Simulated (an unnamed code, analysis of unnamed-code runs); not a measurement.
**CrPO4 (Cmcm): does an added hole stay on Cr?**

The cell holds 96 atoms: 16 Cr, 16 P and 64 O. Cell: a = 11.205 Å, b = 11.205 Å, c = 11.205 Å, α = 124.9°, β = 91.8°, γ = 113.3°. It derives from CrPO4 (space group Cmcm). Nearest the centre at fractional (0.625, 0.375, 0.500): O86 at 1.32 Å, O69 at 1.32 Å, P24 at 2.15 Å, P27 at 2.16 Å, O56 at 2.31 Å, O59 at 2.31 Å, Cr14 at 2.34 Å, Cr15 at 2.34 Å. The cell carries charge +1.

| Quantity | Value |
| --- | --- |
| method | plane-wave PAW DFT, PBEsol+U; relaxation of all atoms of a supercell at fixed charge in a uniform background; PAW set soft_1 (and 2 further levels or steps) |
| program | unnamed code and analysis of the unnamed code runs 0.2.0 |
| settings of one run | cutoff 420 eV, 1×1×1 k-mesh, smearing width 0.01 eV, sites (13, 14), host order antiferromagnetic in the unit cell, high spin, PAW set soft 1, cell from the host's, relaxed in a run of its own, Hubbard terms Cr d U_eff 5 eV |
| cost | 2 runs, 3.9 min in all on 8 threads of Arm Neoverse V1, shared host (the runs of this entry) |
| notes | The cell carries charge +1 in a uniform background. The run is spin-polarised, with a total moment of 1.00 μB a cell (absolute 52.18). One k-point samples the zone, so gaps and level spacings can miss the band edges. |
| carrier trapped on the chosen site | no |
| size of the moment change on that site | 0.01 μB |

With PBEsol+U (5 eV) (Cr d 5.0 eV) the hole does not stay on the chosen Cr atom: it is spread over more than 30 atoms in effect, so no hop between such sites was computed. The magnetic order was assumed and need not be the ground state; parallel spins on neighbours help a carrier to spread. The search for lower electronic states was switched off. Another U, a hybrid or another start may give another answer.

[Hosts, paths, dates, database ids (printed as entryN), source tags and the programs' standing remarks are cut or masked in the printed files.]
